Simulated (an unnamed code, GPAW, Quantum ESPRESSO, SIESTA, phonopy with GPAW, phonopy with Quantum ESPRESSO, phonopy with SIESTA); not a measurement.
# SiO2 (P4_2/mnm): zone-centre modes from displaced atoms

Is this structure of SiO2 (P4_2/mnm) stable at the zone centre, and do the programs agree?

Calculated with the unnamed code; DFT LDA, scalar-relativistic, plane waves, PAW (first level).

## 1. The structure

It takes space group P4_2/mnm (No. 136, tetragonal). Conventional cell: a = 4.233 Å, b = 4.233 Å, c = 2.693 Å, α = 90.00°, β = 90.00°, γ = 90.00°. Nearest to Si lie 6 O at 1.78 to 1.84 Å. O has 3 Si at 1.78 to 1.84 Å nearest. Farther neighbours and most contacts between anions are not listed.

## 2. A probe with smearing

A cheap run with smearing and empty bands tells whether the crystal has a gap, which sets the smearing width and the k meshes later on.

The input, input.yaml:

```yaml
crystal:
  lattice:
    - [4.233169, 0.0, 0.0]
    - [0.0, 4.233169, 0.0]
    - [0.0, 0.0, 2.693495]
  atoms:
    - { symbol: Si, position: [0.5, 0.5, 0.5] }
    - { symbol: Si, position: [0.0, 0.0, 0.0] }
    - { symbol: O, position: [0.693161, 0.693161, 0.0] }
    - { symbol: O, position: [0.193161, 0.806839, 0.5] }
    - { symbol: O, position: [0.306839, 0.306839, 0.0] }
    - { symbol: O, position: [0.806839, 0.193161, 0.5] }
kpoints:
  mp_grid: { grid: [4, 4, 6] }
hamiltonian:
  xc: lda
scf:
  occupations: { method: gaussian, width: 0.1 }
output:
  forces: true
  stress: true
  eigenvalues: true
```

Launch:

```sh
$ dft run input.yaml --threads 4 --pin off --max-ram 9216MiB --backend cpu --events-out ev --progress --plain --runs-dir out
```

Numbers of over 12 decimals in the logs are rounded to 6 here.

Log:

```text
Engine: dft, x86_64-unknown-linux-gnu
Pseudopotentials: kind: paw
Pseudopotential: Si, paw, valence charge 4, recommended cutoff 420 eV (normal), Si.paw
Pseudopotential: O, paw, valence charge 6, recommended cutoff 420 eV (normal), O.paw
Functional definition: SPW92
  exchange = slater_x
  correlation = pw_c
Crystal: 6 atoms, lattice volume = 48.267 Å³
Basis set: ecut = 420 eV, 961 PW (Γ)
Bands: 22, of which v1, the nominal top of the filled ones, is band 16 counted from 1 (15 counted from 0)
Symmetry: 16 space group operations
Space group: P42/mnm (ITA 136), of the structure as read, at distance tolerance 3.6e-5 Å
k-points: 24 of 96
Non-local potential: Si, projectors of the file, l = 0: 2, l = 1: 2, l = 2: 2
Non-local potential: O, projectors of the file, l = 0: 2, l = 1: 2, l = 2: 1
PAW form: soft (Blöchl's): semilocal exchange-correlation on the pseudo side does not see the compensation charge
[...]
atom   1  Si     0.00000000    -0.00000000     0.00000000
  atom   2  Si    -0.00000000    -0.00000000    -0.00000000
  atom   3  O     -0.09825810    -0.09825810    -0.00000000
  atom   4  O     -0.09825810     0.09825810    -0.00000000
  atom   5  O      0.09825810     0.09825810     0.00000000
  atom   6  O      0.09825810    -0.09825810    -0.00000000
  max |Σ_I F_I| component: 4.16e-17 eV/Å
--- Stress (GPa, compression-positive) ---
      -13.648667       0.000000       0.000000
        0.000000     -13.648667       0.000000
        0.000000       0.000000     -14.915727
  P = ⅓ Tr σ = -14.0710 GPa (-140.710 kbar)
--- Band table (eV; the first three rows and the last of 24) ---
  k-point 0: bands = [... 12 lower, 7.1693, 8.8348, 8.8348, 9.7023, 14.7097, 16.0444, 17.8079, 17.8079, ... 1 higher]
  k-point 1: bands = [... 12 lower, 6.0556, 8.5734, 8.5734, 9.3803, 15.8517, 17.7540, 19.2316, 19.2316, ... 1 higher]
  k-point 2: bands = [... 12 lower, 5.1493, 7.7850, 7.7850, 8.3412, 17.0684, 19.3532, 19.9689, 21.4009, ... 1 higher]
  k-point 23: bands = [... 12 lower, 7.9503, 7.9503, 8.2184, 8.2184, 16.3720, 16.3720, 20.1432, 20.1432, ... 1 higher]
[key lines of the parts left out:]
SCF converged after 6 iterations
Free energy (F): -3445.319295 eV
Fermi energy:    12.206008 eV
```

The job ended after 1.9 s (4 threads of Intel Xeon Platinum 8375C at 2.90GHz (Ice Lake), shared host; peak memory 0.36 GiB).

Numbers from this step:

```yaml
pressure: -14.07 GPa
gap_on_the_k_mesh: 5.007 eV
volume_per_atom: 8.044 Å³
```

A gap of 5.0 eV opens on this mesh, so the crystal is taken as an insulator; the start stands at -14 GPa.

## 3. Rough relaxation

The start is far from rest, so a first relaxation with loose thresholds takes it most of the way.

input.yaml: that of step 2 with these lines changed.

```diff
@@ -13,3 +13,3 @@
 kpoints:
-  mp_grid: { grid: [4, 4, 6] }
+  mp_grid: { grid: [6, 6, 8] }
 hamiltonian:
@@ -22 +22,6 @@
   eigenvalues: true
+relax:
+  adjacent_minimum: "off"
+  f_tol: 0.05
+  max_steps: 80
+  cell: { stress_tol: 0.5 }
```

Log:

```text
[...]
Crystal: 6 atoms, lattice volume = 48.267 Å³
Basis set: ecut = 420 eV, 961 PW (Γ)
Bands: 22, of which v1, the nominal top of the filled ones, is band 16 counted from 1 (15 counted from 0)
Symmetry: 16 space group operations
[...]
k-points: 50 of 288
[...]
SCF iter   1: F=—  HF=-3445.349007 eV  |F-HF|=—  |Δ(HF+E_count)|=         —  Δρ=1.54e-2  dr2=9.19e-2  ethr=1.77e-3  ⟨swp⟩=5.7  Hψ=5914  notcnv=0
[...]
SCF iter   6: F=-3445.319888 eV  HF=-3445.319888 eV  |F-HF|=5.71e-10  |Δ(HF+E_count)|=   8.64e-9  Δρ=1.78e-6  dr2=9.57e-10  ethr=2.10e-10  ⟨swp⟩=7.0  Hψ=4932  notcnv=0
SCF 1 converged in 6 iterations: F = -3445.319888 eV  dr2 = 9.57e-10
[...]
k-point 0: bands = [... 12 lower, 7.9611, 9.6108, 9.6108, 10.5174, 16.3251, 16.9762, 18.9092, 18.9092, ... 2 higher]
  k-point 1: bands = [... 12 lower, 7.2660, 9.4525, 9.4525, 10.3157, 17.0261, 18.0943, 19.8047, 19.8047, ... 2 higher]
  k-point 2: bands = [... 12 lower, 6.0940, 8.9563, 8.9563, 9.6753, 18.0891, 20.2518, 20.5113, 21.6983, ... 2 higher]
  k-point 49: bands = [... 12 lower, 8.7204, 8.7204, 8.9146, 8.9146, 17.7110, 17.7110, 21.4093, 21.4093, ... 2 higher]
--- Relaxed structure (5 steps of the walk, 5 accepted, 2 SCFs on fresh bases) ---
  F+E_penalty+E_count = -3445.42392832 eV   max|allowed force component| = 1.420e-3 eV/Å   (the final SCF, on the basis selected at the relaxed cell)
  cell:  # Å, volume = 45.9449 Å³
    - [4.154479, 0, 0]
    - [0, 4.154479, 0]
    - [0, 0, 2.661973]
  atoms:
    - { symbol: Si, position: [0.5, 0.5, 0.500000] }
    - { symbol: Si, position: [0, 0, 0] }
    - { symbol: O, position: [0.694417, 0.694417, 0] }
    - { symbol: O, position: [0.194417, 0.805583, 0.500000] }
    - { symbol: O, position: [0.305583, 0.305583, 0] }
    - { symbol: O, position: [0.805583, 0.194417, 0.500000] }
[key lines of the parts left out:]
SCF converged after 4 iterations
Free energy (F): -3445.423928 eV
Fermi energy:    13.421250 eV
P = ⅓ Tr σ = -0.0173 GPa (-0.173 kbar)
```

Run time: 5.5 s. Hardware: 4 threads; peak memory 0.39 GiB.

Step by step:

| step | energy less that of the first step (eV) | largest force component (eV/Å) | pressure (GPa) | volume (Å³) |
| --- | --- | --- | --- | --- |
| 1 | 0.0000 | 0.0981 | -14.07 | 48.27 |
| 2 | -0.0773 | 0.0009 | -7.92 | 47.26 |
| 3 | -0.1196 | 0.0396 | 0.68 | 45.97 |
| 4 | -0.1194 | 0.0103 | 0.10 | 46.02 |
| 5* | -0.1039 | 0.0108 | -0.54 | 46.02 |
| 6 | -0.1048 | 0.0014 | 0.00 | 45.94 |
| 7* | -0.1040 | 0.0014 | -0.02 | 45.94 |

Relaxation steps marked * repeat the geometry before them on a plane-wave basis chosen anew for their cell, so energy and pressure can jump there.

The run keeps the 16 symmetry operations that it works with, so distortions that break them were not tested.

| conventional cell, symmetrised | before | after | change |
| --- | --- | --- | --- |
| a (Å) | 4.233 | 4.154 | -1.9 % |
| b (Å) | 4.233 | 4.154 | -1.9 % |
| c (Å) | 2.693 | 2.662 | -1.2 % |
| volume (Å³/atom) | 8.04 | 7.66 | -4.8 % |

The relaxed structure:

```xyz
6
Lattice="4.1545 0.0000 0.0000 0.0000 4.1545 0.0000 0.0000 0.0000 2.6620" Properties=species:S:1:pos:R:3 pbc="T T T"
Si    2.0772    2.0772    1.3310
Si    0.0000    0.0000    0.0000
O     2.8849    2.8849    0.0000
O     0.8077    3.3468    1.3310
O     1.2695    1.2695    0.0000
O     3.3468    0.8077    1.3310
```

Worked out from the results:

```yaml
pressure: -0.01733 GPa
gap_on_the_k_mesh: 5.808 eV
volume_per_atom: 7.657 Å³
```

## 4. Relaxing the cell and atoms

Harmonic phonons need atoms free of forces, and the cell at zero pressure is wanted, so the reference level first brings cell and atoms to rest.

The input, input.yaml:

```yaml
crystal:
  lattice:
    - [4.1544792945, 0.0, 0.0]
    - [0.0, 4.1544792945, 0.0]
    - [0.0, 0.0, 2.6619731241]
  atoms:
    - { symbol: Si, position: [0.5, 0.5, 0.5] }
    - { symbol: Si, position: [0.0, 0.0, 0.0] }
    - { symbol: O, position: [0.6944172713, 0.6944172713, 0.0] }
    - { symbol: O, position: [0.1944172713, 0.8055827287, 0.5] }
    - { symbol: O, position: [0.3055827287, 0.3055827287, 0.0] }
    - { symbol: O, position: [0.8055827287, 0.1944172713, 0.5] }
kpoints:
  mp_grid: { grid: [6, 6, 8] }
hamiltonian:
  xc: lda
scf:
  occupations: { method: gaussian, width: 0.02 }
output:
  forces: true
  stress: true
  eigenvalues: true
  write_density: true
  write_potential: true
  elf: true
  volumetric_format: npy
relax:
  adjacent_minimum: "off"
  f_tol: 0.005
  max_steps: 80
  cell: { stress_tol: 0.05 }
```

Log:

```text
[...]
Crystal: 6 atoms, lattice volume = 45.945 Å³
Basis set: ecut = 420 eV, 913 PW (Γ)
Bands: 22, of which v1, the nominal top of the filled ones, is band 16 counted from 1 (15 counted from 0)
Symmetry: 16 space group operations
[...]
k-points: 50 of 288
[...]
SCF iter   1: F=—  HF=-3445.449627 eV  |F-HF|=—  |Δ(HF+E_count)|=         —  Δρ=1.48e-2  dr2=7.91e-2  ethr=1.77e-3  ⟨swp⟩=6.3  Hψ=6065  notcnv=0
[...]
SCF iter   6: F=-3445.423928 eV  HF=-3445.423928 eV  |F-HF|=5.40e-10  |Δ(HF+E_count)|=   7.97e-9  Δρ=1.67e-6  dr2=8.73e-10  ethr=1.33e-10  ⟨swp⟩=10.3  Hψ=7482  notcnv=0
SCF 1 converged in 6 iterations: F = -3445.423928 eV  dr2 = 8.73e-10
[...]
relax step   1: F+E_penalty+E_count = -3445.42392831 eV  Δ(F+E_penalty+E_count) = +0.000e0 eV  max|allowed force component| = 1.418e-3 eV/Å  Δτ_max = 0.0000 Å  P = -0.017 GPa  Ω = 45.945 Å³  (6 SCF iters, dr2 threshold 1.00e-7 eV, accepted)
[...]
relax step   2: F+E_penalty+E_count = -3445.42393206 eV  Δ(F+E_penalty+E_count) = -3.744e-6 eV  max|allowed force component| = 6.453e-4 eV/Å  Δτ_max = 0.0001 Å  P = -0.014 GPa  Ω = 45.944 Å³  energy of the carried Pulay correction = +7.527e-7 eV  (2 SCF iters, dr2 threshold 3.15e-8 eV, accepted)
[...]
relax step   4: F+E_penalty+E_count = -3445.42394177 eV  Δ(F+E_penalty+E_count) = -2.357e-9 eV  max|allowed force component| = 8.507e-4 eV/Å  Δτ_max = 0.0000 Å  P = +0.000 GPa  Ω = 45.943 Å³  stress off target by 9.31e-3 GPa  SCF on the basis re-selected at this cell (its energy is not comparable with the rows above)  (3 SCF iters)
basis re-selected at this cell: Δ(F+E_penalty+E_count) = -2.357e-9 eV, ΔP = -0.000 GPa vs the last step (what re-selecting the basis moved, of the pressure what is left beyond the Pulay correction that the steps carried, after the strain that the cell walked since its last selection, with what the two solves' SCF thresholds leave and, on support functions, any second-order correction that the steps lacked; it is no m [...]
SCF converged after 3 iterations
Free energy (F): -3445.423942 eV
[...]
Internal energy: -3445.423942 eV  (E = F + TS)
E sigma→0 (E₀):  -3445.423942 eV
Fermi energy:    13.422265 eV
[...]
--- Forces (eV/Å), atoms counted from 1 ---
  atom   1  Si    -0.00000000    -0.00000000     0.00000000
  atom   2  Si    -0.00000000    -0.00000000     0.00000000
  atom   3  O     -0.00085067    -0.00085067    -0.00000000
  atom   4  O     -0.00085067     0.00085067    -0.00000000
  atom   5  O      0.00085067     0.00085067     0.00000000
  atom   6  O      0.00085067    -0.00085067     0.00000000
  max |Σ_I F_I| component: 1.73e-18 eV/Å
--- Stress (GPa, compression-positive) ---
        0.004965      -0.000000       0.000000
       -0.000000       0.004965       0.000000
        0.000000       0.000000      -0.009315
  P = ⅓ Tr σ = 0.0002 GPa (0.002 kbar)
--- Band table (eV; the first three rows and the last of 50) ---
  k-point 0: bands = [... 12 lower, 7.9630, 9.6107, 9.6107, 10.5178, 16.3267, 16.9808, 18.9131, 18.9131, ... 2 higher]
  k-point 1: bands = [... 12 lower, 7.2673, 9.4526, 9.4526, 10.3163, 17.0273, 18.0993, 19.8086, 19.8086, ... 2 higher]
  k-point 2: bands = [... 12 lower, 6.0944, 8.9564, 8.9564, 9.6761, 18.0892, 20.2563, 20.5135, 21.7017, ... 2 higher]
  k-point 49: bands = [... 12 lower, 8.7203, 8.7203, 8.9146, 8.9146, 17.7101, 17.7101, 21.4096, 21.4096, ... 2 higher]
--- Relaxed structure (3 steps of the walk, 3 accepted, 1 SCFs on fresh bases) ---
[...]
cell:  # Å, volume = 45.9431 Å³
    - [4.154767, 0, 0]
    - [0, 4.154767, 0]
    - [0, 0, 2.661505]
  atoms:
    - { symbol: Si, position: [0.5, 0.5, 0.5] }
    - { symbol: Si, position: [0, 0, 0] }
    - { symbol: O, position: [0.694428, 0.694428, 0] }
    - { symbol: O, position: [0.194428, 0.805572, 0.5] }
    - { symbol: O, position: [0.305572, 0.305572, 0] }
    - { symbol: O, position: [0.805572, 0.194428, 0.5] }
```

The job ended after 3 s (4 threads; peak memory 0.43 GiB).

Little changed from the start: no atom moved by 0.005 Å and no cell edge by 0.1 %.

Numbers from this step:

```yaml
pressure: 2.05e-4 GPa
gap_on_the_k_mesh: 5.809 eV
```

## 5. Tight relaxation

Linear response wants forces and stress near zero, so the relaxation is tightened. Mesh or smearing change with it, which can move the cell a little.

The input, input.yaml:

```yaml
crystal:
  lattice:
    - [4.1547670962, 0.0, 0.0]
    - [0.0, 4.1547670962, 0.0]
    - [0.0, 0.0, 2.6615051631]
  atoms:
    - { symbol: Si, position: [0.5, 0.5, 0.5] }
    - { symbol: Si, position: [0.0, 0.0, 0.0] }
    - { symbol: O, position: [0.6944280345, 0.6944280345, 0.0] }
    - { symbol: O, position: [0.1944280345, 0.8055719655, 0.5] }
    - { symbol: O, position: [0.3055719655, 0.3055719655, 0.0] }
    - { symbol: O, position: [0.8055719655, 0.1944280345, 0.5] }
kpoints:
  mp_grid: { grid: [6, 6, 8] }
hamiltonian:
  xc: lda
scf:
  occupations: { method: fixed }
output:
  forces: true
  stress: true
  eigenvalues: true
relax:
  adjacent_minimum: "off"
  f_tol: 0.001
  max_steps: 60
  cell: { stress_tol: 0.01 }
```

Log:

```text
[...]
Crystal: 6 atoms, lattice volume = 45.943 Å³
Basis set: ecut = 420 eV, 913 PW (Γ)
Bands: 22, of which v1, the nominal top of the filled ones, is band 16 counted from 1 (15 counted from 0)
Symmetry: 16 space group operations
[...]
k-points: 50 of 288
[...]
SCF iter   1: F=—  HF=-3445.449691 eV  |F-HF|=—  |Δ(HF+E_count)|=         —  Δρ=1.48e-2  dr2=7.93e-2  ethr=1.77e-3  ⟨swp⟩=4.4  Hψ=5023  notcnv=0  defer=199
[...]
SCF iter   6: F=-3445.423942 eV  HF=-3445.423942 eV  |F-HF|=1.19e-9  |Δ(HF+E_count)|=   8.70e-9  Δρ=2.70e-6  dr2=1.93e-9  ethr=1.40e-10  ⟨swp⟩=8.1  Hψ=5834  notcnv=0
SCF 1 converged in 6 iterations: F = -3445.423942 eV  dr2 = 1.93e-9
[...]
relax step   1: F+E_penalty+E_count = -3445.42394177 eV  Δ(F+E_penalty+E_count) = +0.000e0 eV  max|allowed force component| = 8.482e-4 eV/Å  Δτ_max = 0.0000 Å  P = +0.000 GPa  Ω = 45.943 Å³  (6 SCF iters, dr2 threshold 1.00e-7 eV, accepted)
[...]
SCF 2 converged in 5 iterations: F = -3445.423942 eV  dr2 = 1.05e-13
[...]
relax step   2: F+E_penalty+E_count = -3445.42394177 eV  Δ(F+E_penalty+E_count) = -2.633e-10 eV  max|allowed force component| = 8.498e-4 eV/Å  Δτ_max = 0.0000 Å  P = +0.000 GPa  Ω = 45.943 Å³  stress off target by 9.28e-3 GPa  SCF on the basis re-selected at this cell (its energy is not comparable with the rows above)  (5 SCF iters)
[...]
SCF converged after 5 iterations
Free energy (F): -3445.423942 eV
[...]
Internal energy: -3445.423942 eV  (E = F + TS)
E sigma→0 (E₀):  -3445.423942 eV
Fermi energy:    10.517834 eV
[...]
--- Forces (eV/Å), atoms counted from 1 ---
  atom   1  Si    -0.00000000     0.00000000     0.00000000
  atom   2  Si    -0.00000000    -0.00000000     0.00000000
  atom   3  O     -0.00084979    -0.00084979     0.00000000
  atom   4  O     -0.00084979     0.00084979     0.00000000
  atom   5  O      0.00084979     0.00084979     0.00000000
  atom   6  O      0.00084979    -0.00084979     0.00000000
  max |Σ_I F_I| component: 1.73e-18 eV/Å
--- Stress (GPa, compression-positive) ---
        0.004978       0.000000       0.000000
        0.000000       0.004978       0.000000
        0.000000       0.000000      -0.009275
  P = ⅓ Tr σ = 0.0002 GPa (0.002 kbar)
--- Band table (eV; the first three rows and the last of 50) ---
  k-point 0: bands = [... 12 lower, 7.9630, 9.6107, 9.6107, 10.5178, 16.3267, 16.9808, 18.9131, 18.9131, ... 2 higher]
  k-point 1: bands = [... 12 lower, 7.2673, 9.4526, 9.4526, 10.3163, 17.0273, 18.0993, 19.8086, 19.8086, ... 2 higher]
  k-point 2: bands = [... 12 lower, 6.0944, 8.9564, 8.9564, 9.6761, 18.0892, 20.2563, 20.5135, 21.7017, ... 2 higher]
  k-point 49: bands = [... 12 lower, 8.7203, 8.7203, 8.9146, 8.9146, 17.7101, 17.7101, 21.4096, 21.4096, ... 2 higher]
--- Relaxed structure (1 steps of the walk, 1 accepted, 1 SCFs on fresh bases) ---
[...]
cell:  # Å, volume = 45.9431 Å³
    - [4.1547670962, 0.0, 0.0]
    - [0.0, 4.1547670962, 0.0]
    - [0.0, 0.0, 2.6615051631]
  atoms:
    - { symbol: Si, position: [0.5, 0.5, 0.5] }
    - { symbol: Si, position: [0.0, 0.0, 0.0] }
    - { symbol: O, position: [0.6944280345, 0.6944280345, 0.0] }
    - { symbol: O, position: [0.194428, 0.805572, 0.5] }
    - { symbol: O, position: [0.3055719655, 0.3055719655, 0.0] }
    - { symbol: O, position: [0.805572, 0.194428, 0.5] }
```

Wall time 1.5 s (4 threads); peak memory 0.41 GiB; 5.1 s of CPU time.

Little changed from the start: no atom moved by 0.005 Å and no cell edge by 0.1 %.

Worked out from the results:

- pressure: 2.27e-4 GPa

The pressure is down to 2.3e-4 GPa, small enough for phonons.

[end of part 1 of 4]

[Host names and launcher messages were left out of these logs when they were recorded.]

[Logs are printed without paths, hosts, clocks, repeated set-up lines and the standing remarks that a program may print on its own settings, such as how far it seeks lower states.]

[Hosts, paths, dates, database ids (printed as entryN), source tags and the programs' standing remarks are cut or masked in the printed files.]

[This study's Quantum ESPRESSO runs used version 7.5.]
